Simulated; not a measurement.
# Tl_Li (−1) in a 54-atom cell of LiF (Fm-3m)

Wanted: the geometry of Tl_Li at charge −1 in LiF (Fm-3m), and the states that it brings. We take a cell of 54 host atoms with 1 Li taken out and 1 Tl put in.

Method: plane-wave PAW DFT, PBEsol; relaxation and single points of a defect supercell at fixed charge in a uniform background.

## 1. The structure

The cell holds 54 atoms: 26 Li, 27 F and 1 Tl. Its edges and angles: a = 8.499 Å, b = 8.499 Å, c = 8.499 Å, α = 60.0°, β = 60.0°, γ = 60.0°. It derives from LiF (space group Fm-3m). Nearest the centre at fractional (0.667, 0.667, 0.333): Tl51 at 0.00 Å, F32 at 2.00 Å, F34 at 2.00 Å, F28 at 2.00 Å, F44 at 2.00 Å, F46 at 2.00 Å, F50 at 2.00 Å, Li35 at 2.83 Å. The cell carries charge −1.

Screening for the image-charge correction: ε∞ = 2.09, ε0 = 9.46, from a response run on this crystal (DFPT, PBEsol) at that run's own cell.

The cell's shortest repeat is 8.5 Å.

The run is spin-polarised, with the moment locked to 1 μB.

## 2. Relaxation, PBEsol

Random displacements of about 0.05 Å break the site symmetry at the start, so that the relaxation can reach a distorted minimum if there is one. Forces are taken at one point at (¼, ¼, ¼). The cell holds 1 electron more than the neutral one, with a uniform background that keeps it neutral on the whole. The electron count is odd, so at least one spin is unpaired; this run locks the moment at 1 μB.

The input, qm1_M1.relax/input.yaml:

```yaml
crystal:
  lattice:
    - [0.0, 6.00988155, 6.00988155]
    - [6.00988155, 0.0, 6.00988155]
    - [6.00988155, 6.00988155, 0.0]
  atoms:
    - { symbol: Li, position: [0.0, 0.0, 0.0] }
    - { symbol: F, position: [0.16666667, 0.16666667, 0.16666667] }
    - { symbol: Li, position: [0.0, 0.0, 0.33333333] }
    - { symbol: F, position: [0.16666667, 0.16666667, 0.5] }
    - { symbol: Li, position: [0.0, 0.0, 0.66666667] }
    - { symbol: F, position: [0.16666667, 0.16666667, 0.83333333] }
    - { symbol: Li, position: [0.0, 0.33333333, 0.0] }
    - { symbol: F, position: [0.16666667, 0.5, 0.16666667] }
    - { symbol: Li, position: [0.0, 0.33333333, 0.33333333] }
    - { symbol: F, position: [0.16666667, 0.5, 0.5] }
    - { symbol: Li, position: [0.0, 0.33333333, 0.66666667] }
    - { symbol: F, position: [0.16666667, 0.5, 0.83333333] }
    - { symbol: Li, position: [0.0, 0.66666667, 0.0] }
    - { symbol: F, position: [0.16666667, 0.83333333, 0.16666667] }
    - { symbol: Li, position: [0.0, 0.66666667, 0.33333333] }
    - { symbol: F, position: [0.16666667, 0.83333333, 0.5] }
    - { symbol: Li, position: [0.0, 0.66666667, 0.66666667] }
    - { symbol: F, position: [0.16666667, 0.83333333, 0.83333333] }
    - { symbol: Li, position: [0.33333333, 0.0, 0.0] }
    - { symbol: F, position: [0.5, 0.16666667, 0.16666667] }
    - { symbol: Li, position: [0.33333333, 0.0, 0.33333333] }
    - { symbol: F, position: [0.5, 0.16666667, 0.5] }
    - { symbol: Li, position: [0.33333333, 0.0, 0.66666667] }
    - { symbol: F, position: [0.5, 0.16666667, 0.83333333] }
    - { symbol: Li, position: [0.33333333, 0.33333333, 0.0] }
    - { symbol: F, position: [0.5, 0.5, 0.16666667] }
    - { symbol: Li, position: [0.33333333, 0.33333333, 0.33333333] }
    - { symbol: F, position: [0.5, 0.5, 0.5] }
    - { symbol: Li, position: [0.33333333, 0.33333333, 0.66666667] }
    - { symbol: F, position: [0.5, 0.5, 0.83333333] }
    - { symbol: Li, position: [0.33333333, 0.66666667, 0.0] }
    - { symbol: F, position: [0.5, 0.83333333, 0.16666667] }
    - { symbol: Li, position: [0.33333333, 0.66666667, 0.33333333] }
    - { symbol: F, position: [0.5, 0.83333333, 0.5] }
    - { symbol: Li, position: [0.33333333, 0.66666667, 0.66666667] }
    - { symbol: F, position: [0.5, 0.83333333, 0.83333333] }
    - { symbol: Li, position: [0.66666667, 0.0, 0.0] }
    - { symbol: F, position: [0.83333333, 0.16666667, 0.16666667] }
    - { symbol: Li, position: [0.66666667, 0.0, 0.33333333] }
    - { symbol: F, position: [0.83333333, 0.16666667, 0.5] }
    - { symbol: Li, position: [0.66666667, 0.0, 0.66666667] }
    - { symbol: F, position: [0.83333333, 0.16666667, 0.83333333] }
    - { symbol: Li, position: [0.66666667, 0.33333333, 0.0] }
    - { symbol: F, position: [0.83333333, 0.5, 0.16666667] }
    - { symbol: Li, position: [0.66666667, 0.33333333, 0.33333333] }
    - { symbol: F, position: [0.83333333, 0.5, 0.5] }
    - { symbol: Li, position: [0.66666667, 0.33333333, 0.66666667] }
    - { symbol: F, position: [0.83333333, 0.5, 0.83333333] }
    - { symbol: Li, position: [0.66666667, 0.66666667, 0.0] }
    - { symbol: F, position: [0.83333333, 0.83333333, 0.16666667] }
    - { symbol: Tl, position: [0.66666667, 0.66666667, 0.33333333] }
    - { symbol: F, position: [0.83333333, 0.83333333, 0.5] }
    - { symbol: Li, position: [0.66666667, 0.66666667, 0.66666667] }
    - { symbol: F, position: [0.83333333, 0.83333333, 0.83333333] }
  host:
    repeats: [3, 3, 3]
    atoms:
      - { symbol: Li, position: [0.0, 0.0, 0.0] }
      - { symbol: F, position: [0.5, 0.5, 0.5] }
total_charge: -1
basis:
  ecutwfc: 420
  xc_grid: 2
hamiltonian:
  xc: pbesol
  pseudopotentials: { kind: paw, paw: { folder: soft_1 }, xc_functional: pbe }
kpoints:
  mp_grid: { grid: [1, 1, 1], shift: [0.25, 0.25, 0.25] }
magnetization:
  spin_polarized: true
  initial_magnetization: 1
  spin_locking: { lock_magnetization: hard }
scf:
  occupations: { method: fixed }
  max_iter: 60
output:
  forces: true
  charged_corrections:
    epsilon: 2.09
    static_epsilon: 9.46
    defect_position: [0.666667, 0.666667, 0.333333]
relax:
  f_tol: 0.02
  max_steps: 80
  random_displacement: { amplitude: 0.05, seed: 4254 }
checkpoint:
  write: "../qm1_M1.relax.run"
  compress: false
  write_wavefunctions: true
  write_every: 100000
```

Launch:

```console
> dft run input.yaml --threads 4 --pin off --max-ram 7536MiB --backend cpu --events-out ev --progress --plain --runs-dir out
```

Numbers of over 12 decimals in the logs are rounded to 6 here.

The log of the run:

```text
[... repeated set-up lines and file paths are left out, and long positions are rounded to six places ...]
Engine: dft, aarch64-unknown-linux-gnu
Pseudopotentials: kind: paw
Pseudopotential: Li, paw, valence charge 3, recommended cutoff 420 eV (normal), soft_1/Li.paw
Pseudopotential: F, paw, valence charge 7, recommended cutoff 420 eV (normal), soft_1/F.paw
Pseudopotential: Tl, paw, valence charge 13, recommended cutoff 420 eV (normal), soft_1/Tl.paw
Functional definition: PBEsol
  exchange = pbesol_x
  correlation = pbesol_c
Crystal: 54 atoms, lattice volume = 434.138 Å³
Basis set: ecut = 420 eV, 8441 PW (Γ), exchange–correlation on 120×120×120 points (8 copies of the dense FFT grid, shifted against one another)
Bands: 195, of which v1, the nominal top of the filled ones, is band 141 counted from 1 (140 counted from 0)
Symmetry: 1 space group operations
k-points: 1
Non-local potential: Li, projectors of the file, l = 0: 3, l = 1: 2, l = 2: 1
Non-local potential: F, projectors of the file, l = 0: 2, l = 1: 2, l = 2: 1
Non-local potential: Tl, projectors of the file, l = 0: 2, l = 1: 2, l = 2: 2, l = 3: 1
PAW form: soft (Blöchl's): semilocal exchange-correlation on the pseudo side does not see the compensation charge
PAW frozen core: F, regenerated for the run's functional, and the local potential with it (the file was generated under x = pbe(κ = 0.804, μ = 0.219515), c = pbe(β = 0.066725))
PAW frozen core: Tl, regenerated for the run's functional, and the local potential with it (the file was generated under x = pbe(κ = 0.804, μ = 0.219515), c = pbe(β = 0.066725))
PAW one-centre angular grid: Li, 110 points (default); XC on 64 Gauss nodes
PAW one-centre angular grid: F, 110 points (default); XC on 64 Gauss nodes
PAW one-centre angular grid: Tl, 590 points (default); XC on 64 Gauss nodes
Initial density: superposition of atomic densities (chi_scale 0.1, normalization cell, long waves kept (reshape's long-wave potential 0.55 eV rms))
Starting moments: Σ|m| = 1 μB on 54 of 54 sites
Initial wavefunctions: pseudopotential atomic-orbital guess
Functional: x = pbesol(κ = 0.804, μ = 0.123457), c = pbesol(β = 0.046)
SCF iter   1: F=—  HF=-38252.342025 eV  |F-HF|=—  |Δ(HF+E_count)|=         —  Δρ=4.28e-2 (↑4.22e-2 ↓4.28e-2)  dr2=3.24e1  dr2_m=6.46e-2  M=1.000 μB ∫|m|=1.007 μB  β_m=0.30  ethr=3.10e-3  ⟨swp⟩=5.0  Hψ=1248  notcnv=0  defer=96
preconditioner: auto → Resta (q_TF=auto, 2.537 Å⁻¹)  ε∞=3.3  [insulator: Δε(μ)=0.268 eV  Ē_g=15.588 eV  n_scr=112 (ndim 8)  ℏωp=23.6 eV  f_vac=0.000  ε∞_Penn≈3.3]
spin=Collinear: Resta preconditioning applied to the charge; magnetization (m = ρ↑ − ρ↓) channel mixes plain (no charge-response kernel on spin).
SCF iter   2: F=—  HF=-38246.682200 eV  |F-HF|=—  |Δ(HF+E_count)|=    5.66e0  Δρ=2.45e-2 (↑2.29e-2 ↓2.45e-2)  dr2=1.07e1  dr2_m=1.75e-2  M=1.000 μB ∫|m|=1.007 μB  β_m=0.47  ethr=3.10e-3  ⟨swp⟩=3.0  Hψ=594  notcnv=0  defer=100
SCF iter   3: F=—  HF=-38245.407979 eV  |F-HF|=—  |Δ(HF+E_count)|=    1.27e0  Δρ=8.52e-3 (↑7.73e-3 ↓8.52e-3)  dr2=8.09e-1  dr2_m=6.10e-3  M=1.000 μB ∫|m|=1.021 μB  β_m=0.58  ethr=3.10e-3  ⟨swp⟩=2.0  Hψ=594  notcnv=0  defer=98
SCF iter   4: F=—  HF=-38245.424491 eV  |F-HF|=—  |Δ(HF+E_count)|=   1.65e-2  Δρ=2.42e-3 (↑2.27e-3 ↓2.42e-3)  dr2=7.29e-2  dr2_m=9.48e-4  M=1.000 μB ∫|m|=1.029 μB  β_m=0.69  ethr=2.88e-4  ⟨swp⟩=2.5  Hψ=528  notcnv=0  defer=105
SCF iter   5: F=—  HF=-38245.434333 eV  |F-HF|=—  |Δ(HF+E_count)|=   9.84e-3  Δρ=5.92e-4 (↑5.52e-4 ↓5.92e-4)  dr2=3.67e-3  dr2_m=7.91e-5  M=1.000 μB ∫|m|=1.034 μB  β_m=0.78  ethr=2.59e-5  ⟨swp⟩=2.0  Hψ=470  notcnv=0  defer=105
SCF iter   6: F=—  HF=-38245.436829 eV  |F-HF|=—  |Δ(HF+E_count)|=   2.50e-3  Δρ=3.98e-4 (↑3.98e-4 ↓3.44e-4)  dr2=1.27e-3  dr2_m=1.07e-5  M=1.000 μB ∫|m|=1.035 μB  β_m=0.70  ethr=1.31e-6  ⟨swp⟩=2.0  Hψ=576  notcnv=0  defer=105
SCF iter   7: F=—  HF=-38245.436712 eV  |F-HF|=—  |Δ(HF+E_count)|=   1.17e-4  Δρ=4.52e-5 (↑4.17e-5 ↓4.52e-5)  dr2=2.11e-5  dr2_m=1.13e-6  M=1.000 μB ∫|m|=1.035 μB  β_m=0.83  ethr=4.51e-7  ⟨swp⟩=2.0  Hψ=525  notcnv=0  defer=105
SCF iter   8: F=—  HF=-38245.436728 eV  |F-HF|=—  |Δ(HF+E_count)|=   1.57e-5  Δρ=1.66e-5 (↑1.65e-5 ↓1.66e-5)  dr2=3.00e-6  dr2_m=7.12e-8  M=1.000 μB ∫|m|=1.035 μB  β_m=0.82  ethr=3.56e-9  ⟨swp⟩=4.0  Hψ=911  notcnv=0
SCF iter   9: F=-38245.436727 eV  HF=-38245.436728 eV  |F-HF|=6.82e-7  |Δ(HF+E_count)|=   2.78e-7  Δρ=9.21e-6 (↑9.08e-6 ↓9.21e-6)  dr2=8.84e-7  dr2_m=1.36e-8  M=1.000 μB ∫|m|=1.035 μB  ethr=1.07e-9  ⟨swp⟩=3.0  Hψ=854  notcnv=0
SCF 1 converged in 9 iterations: F = -38245.436727 eV  dr2 = 8.84e-7
  greatest PAW one-centre occupation: 1.000 electrons in one spin orbital (limit 2), on the Li atom at site 28 (counted from 0), in its partial waves of l = 0
relax step   1: F+E_penalty+E_count = -38245.43672711 eV  Δ(F+E_penalty+E_count) = +0.000e0 eV  max|allowed force component| = 8.961e0 eV/Å  Δτ_max = 0.0000 Å  (9 SCF iters, dr2 threshold 1.00e-5 eV, accepted)
[... the SCF cycles and remarks between the steps are left out from here to the last step ...]
relax step   2: F+E_penalty+E_count = -38251.87863387 eV  Δ(F+E_penalty+E_count) = -6.442e0 eV  max|allowed force component| = 4.047e0 eV/Å  Δτ_max = 0.1980 Å  (7 SCF iters, dr2 threshold 1.00e-4 eV, accepted)
relax step   3: F+E_penalty+E_count = -38254.67900337 eV  Δ(F+E_penalty+E_count) = -2.800e0 eV  max|allowed force component| = 1.051e0 eV/Å  Δτ_max = 0.1968 Å  (6 SCF iters, dr2 threshold 1.00e-4 eV, accepted)
relax step   4: F+E_penalty+E_count = -38254.90765468 eV  Δ(F+E_penalty+E_count) = -2.287e-1 eV  max|allowed force component| = 1.049e0 eV/Å  Δτ_max = 0.2000 Å  (6 SCF iters, dr2 threshold 7.47e-5 eV, accepted)
relax step   5: F+E_penalty+E_count = -38255.14214104 eV  Δ(F+E_penalty+E_count) = -2.345e-1 eV  max|allowed force component| = 9.912e-2 eV/Å  Δτ_max = 0.0762 Å  (5 SCF iters, dr2 threshold 7.43e-5 eV, accepted)
relax step   6: F+E_penalty+E_count = -38255.15835410 eV  Δ(F+E_penalty+E_count) = -1.621e-2 eV  max|allowed force component| = 7.250e-2 eV/Å  Δτ_max = 0.0156 Å  (6 SCF iters, dr2 threshold 6.14e-7 eV, accepted)
SCF iter   1: F=—  HF=-38255.170203 eV  |F-HF|=—  |Δ(HF+E_count)|=         —  Δρ=1.53e-3 (↑1.51e-3 ↓1.53e-3)  dr2=1.48e-2  dr2_m=2.84e-4  M=1.000 μB ∫|m|=1.031 μB  β_m=0.30  ethr=6.14e-5  ⟨swp⟩=5.0  Hψ=822  notcnv=0  defer=104
SCF iter   2: F=—  HF=-38255.171706 eV  |F-HF|=—  |Δ(HF+E_count)|=   1.50e-3  Δρ=1.09e-3 (↑1.06e-3 ↓1.09e-3)  dr2=7.44e-3  dr2_m=1.43e-4  M=1.000 μB ∫|m|=1.031 μB  β_m=0.65  ethr=5.28e-6  ⟨swp⟩=2.0  Hψ=410  notcnv=0  defer=104
SCF iter   3: F=—  HF=-38255.173760 eV  |F-HF|=—  |Δ(HF+E_count)|=   2.05e-3  Δρ=1.51e-4 (↑1.44e-4 ↓1.51e-4)  dr2=2.94e-4  dr2_m=8.53e-7  M=1.000 μB ∫|m|=1.031 μB  β_m=0.66  ethr=2.65e-6  ⟨swp⟩=2.0  Hψ=471  notcnv=0  defer=105
SCF iter   4: F=—  HF=-38255.173736 eV  |F-HF|=—  |Δ(HF+E_count)|=   2.39e-5  Δρ=5.98e-5 (↑5.98e-5 ↓5.67e-5)  dr2=3.50e-5  dr2_m=3.71e-7  M=1.000 μB ∫|m|=1.031 μB  β_m=0.67  ethr=1.05e-7  ⟨swp⟩=2.0  Hψ=479  notcnv=0  defer=98
SCF iter   5: F=—  HF=-38255.174317 eV  |F-HF|=—  |Δ(HF+E_count)|=   5.80e-4  Δρ=1.83e-5 (↑1.77e-5 ↓1.83e-5)  dr2=2.86e-6  dr2_m=9.22e-8  M=1.000 μB ∫|m|=1.031 μB  β_m=0.84  ethr=1.24e-8  ⟨swp⟩=2.0  Hψ=479  notcnv=0  defer=98
SCF iter   6: F=—  HF=-38255.174319 eV  |F-HF|=—  |Δ(HF+E_count)|=   2.72e-6  Δρ=7.65e-6 (↑7.65e-6 ↓7.62e-6)  dr2=6.12e-7  dr2_m=2.81e-9  M=1.000 μB ∫|m|=1.031 μB  β_m=0.73  ethr=1.02e-9  ⟨swp⟩=2.0  Hψ=565  notcnv=0  defer=98
iter 7 did not close the SCF: its close was put off for a magnetic moment that had not settled (scf_convergence_deferred on its scf_iter line)
SCF iter   7: F=-38255.174319 eV  HF=-38255.174319 eV  |F-HF|=6.40e-9  |Δ(HF+E_count)|=   8.34e-8  Δρ=1.96e-6 (↑1.96e-6 ↓1.94e-6)  dr2=4.31e-8  dr2_m=4.54e-10  M=1.000 μB ∫|m|=1.031 μB  β_m=0.77  ethr=3.56e-11  ⟨swp⟩=2.0  Hψ=1200  notcnv=0
SCF iter   8: F=-38255.174319 eV  HF=-38255.174319 eV  |F-HF|=5.46e-10  |Δ(HF+E_count)|=   6.17e-9  Δρ=4.73e-7 (↑4.73e-7 ↓4.67e-7)  dr2=3.03e-9  dr2_m=4.35e-11  M=1.000 μB ∫|m|=1.031 μB  ethr=1.53e-11  ⟨swp⟩=1.0  Hψ=919  notcnv=0
SCF 7 converged in 8 iterations: F = -38255.174319 eV  dr2 = 3.03e-9
relax step   7: F+E_penalty+E_count = -38255.17431929 eV  Δ(F+E_penalty+E_count) = -1.597e-2 eV  max|allowed force component| = 1.730e-2 eV/Å  Δτ_max = 0.0383 Å  (8 SCF iters, accepted)
NSCF: frozen V_eff on 1 k-points
the band table was solved once a step of the walk had ended and its energy, with any forces and stress, was formed, with the checks that follow a solve (1826 applications of the Hamiltonian). They found nothing against the state; [...]
SCF converged after 8 iterations
Stability checked in part: among states of this total moment the steps that led to this state did not find it unstable. No probe was made; neither looks for a lower state of another moment (fixed_total_moment; see scf.lower_state_search)
Magnetization: 1.0000 μB (141.0000 up, 140.0000 down)
Absolute magnetization: 1.0427 μB (∫|ρ↑−ρ↓|, with the PAW one-centre terms)
Spin contamination: 0.0020 ħ² per cell (⟨S²⟩ above its minimum at these occupations)
Per-site moments (μB) at R_I (Å): [(0.000390216, 0.706891), (0.00024853, 0.806949), (0.000440275, 0.814332), [... 51 left out ...]
Free energy (F): -38255.174319 eV
Harris-Foulkes:  -38255.174319 eV  (|F-HF|=5.46e-10)
Internal energy: -38255.174319 eV  (E = F + TS)
E sigma→0 (E₀):  -38255.174319 eV
Fermi energy:    9.291243 (↑ 9.291243, ↓ 5.159103) eV
--- Per-component energies (eV) ---
  E_band       = -2899.413630
  E_kinetic    = 6111.572330
  E_local      = -17879.970419  (includes V_loc(G=0)·N_el)
  E_nonlocal   = 2184.760397
  E_hartree    = 6226.350073
  E_xc         = -2510.076372
  E_vxc        = -3128.171222  (∫ρ·V_xc dr)
  E_paw        = -15982.730724  (= ΣΔE_a)
  E_vpaw       = -2640.331826  (= ΣTr[D̂ρ^β])
  E_aug_tail   = 0.026262  (compensation charges beyond the density's cutoff)
  E_ewald      = -16406.290150
  E_core_change = 1.184285  (= ΣΔE_core)
  E_smearing   = -0.000000  (= −TS)
  E_closure    = -0.000000  (closes the sum)
  E_deformation_potential = -16.460212  (in the stress; not in F)
  Σ components = -38255.174319   (vs F -38255.174319, Δ=0.00e0)
--- Forces (eV/Å), atoms counted from 1 ---
  atom   1  Li     0.01258648     0.00223338     0.00567177
  atom   2  F      0.00315858     0.00277723     0.00620553
  [... 25 atoms left out ...]
  atom  28  F     -0.00843900     0.01135348    -0.00870144
  [... 3 atoms left out ...]
  atom  32  F     -0.01119081     0.00096939    -0.00228454
  [... 1 atom left out ...]
  atom  34  F     -0.00120766    -0.00079841     0.00850629
  atom  35  Li     0.00452760     0.00227136    -0.00654351
  [... 8 atoms left out ...]
  atom  44  F      0.00106848    -0.01077982     0.00645494
  [... 1 atom left out ...]
  atom  46  F     -0.01471122    -0.00760473     0.00701719
  atom  47  Li    -0.00333919     0.00015303    -0.01039986
  [... 2 atoms left out ...]
  atom  50  F      0.00241193     0.00768856     0.01416209
  atom  51  Tl     0.01124463     0.00609487    -0.00409866
  [... 1 atom left out ...]
  atom  53  Li     0.01544535     0.00101020     0.01254342
  [... 1 atom left out ...]
  max |Σ_I F_I| component: 2.18e-5 eV/Å
--- Charged-cell corrections in eV (Makov–Payne, q = -1.000 e, ε = 9.460) ---
  F (periodic)     = -38255.174319  (uncorrected; the corrections below are reported, never added to it)
  E_corr1          = +0.290309  (monopole, q²α_M/2εL)
  F Makov-Payne    = -38254.884010  (F + E_corr1; no measured alignment; for a localised charge, not one spread in a band: unchecked)
  no potential alignment in this run, which stands beside a crystal: run the host's input off dft write-host-input, and read the two finished runs by dft place-levels (neither reads a slab, a wire or a sheet, whose cell leaves a vacuum)
--- Band table (eV) ---
  k-point 0 ↑: bands = ["-38.6493", "-38.6474", "-38.5999", "-38.5836", [... 187 left out ...] "19.2751", "19.4075", "19.6125", "19.6140"]
  k-point 0 ↓: bands = ["-38.6487", "-38.6468", "-38.5768", "-38.5588", [... 187 left out ...] "19.3012", "19.4704", "19.7525", "19.7544"]
--- Relaxed structure (7 steps of the walk, 7 accepted, 0 SCFs on fresh bases) ---
  F+E_penalty+E_count = -38255.17431929 eV   max|allowed force component| = 1.730e-2 eV/Å
  atoms:
    - { symbol: Li, position: [0.009388, 0.006832, -0.008907] }
    - { symbol: F, position: [0.166312, 0.164112, 0.167223] }
    [... 25 atoms left out ...]
    - { symbol: F, position: [0.465510, 0.468621, 0.554935] }
    [... 3 atoms left out ...]
    - { symbol: F, position: [0.467423, 0.889109, 0.133084] }
    [... 1 atom left out ...]
    - { symbol: F, position: [0.444682, 0.865093, 0.532747] }
    - { symbol: Li, position: [0.325381, 0.666430, 0.674567] }
    [... 8 atoms left out ...]
    - { symbol: F, position: [0.890537, 0.463935, 0.134541] }
    [... 1 atom left out ...]
    - { symbol: F, position: [0.865555, 0.444558, 0.534971] }
    - { symbol: Li, position: [0.666831, 0.325239, 0.674120] }
    [... 2 atoms left out ...]
    - { symbol: F, position: [0.866645, 0.866233, 0.110168] }
    - { symbol: Tl, position: [0.668050, 0.665746, 0.331758] }
    [... 1 atom left out ...]
    - { symbol: Li, position: [0.669042, 0.664448, 0.666561] }
    [... 1 atom left out ...]
```

Run time: 58 s. Hardware: 4 threads of Arm Neoverse V1, shared host; peak memory 1.3 GiB.

Relaxation path:

```csv
step,energy less that of the first step (eV),largest force component (eV/Å)
1,0.0000,8.9605
2,-6.4419,4.0465
3,-9.2423,1.0515
4,-9.4709,1.0492
5,-9.7054,0.0991
6,-9.7216,0.0725
7,-9.7376,0.0173
```

The atoms that moved most (Å, from the sites as typed, ahead of the random displacement, the mean shift of all atoms taken out):

```csv
atom,dx,dy,dz,length
F44,-0.403,0.149,0.127,0.448
F32,0.140,-0.400,0.140,0.446
F50,-0.135,-0.142,0.398,0.444
F34,0.395,-0.138,-0.141,0.441
F46,-0.116,0.402,-0.139,0.441
F28,0.148,0.121,-0.395,0.439
Li11,-0.006,0.103,0.005,0.103
Li7,-0.102,0.000,0.004,0.102
```

The largest force component ends at 0.0173 eV/Å, within the tolerance of 0.02 eV/Å. The energy fell by 9.74 eV, counted from the randomly displaced start.

Neighbours of Tl51 at the end:

```csv
atom,distance (Å)
F50,2.406
F44,2.406
F32,2.408
F28,2.410
F34,2.414
F46,2.415
Li33,2.840
Li45,2.842
Li49,2.843
Li53,2.844
Li39,2.850
Li15,2.850
Li13,2.892
Li9,2.900
```

[end of part 1 of 2]

[Logs are printed without paths, hosts, clocks, repeated set-up lines and the standing remarks that a program may print on its own settings, such as how far it seeks lower states.]

[Hosts, paths, dates, database ids (printed as entryN), source tags and the programs' standing remarks are cut or masked in the printed files.]

[A defect's name tells the site on which it was built; relaxed atoms can leave that site.]

[For some hosts the program warned that the k-mesh of the response run may be too coarse for force constants and the static dielectric constant; such warnings are not shown here.]
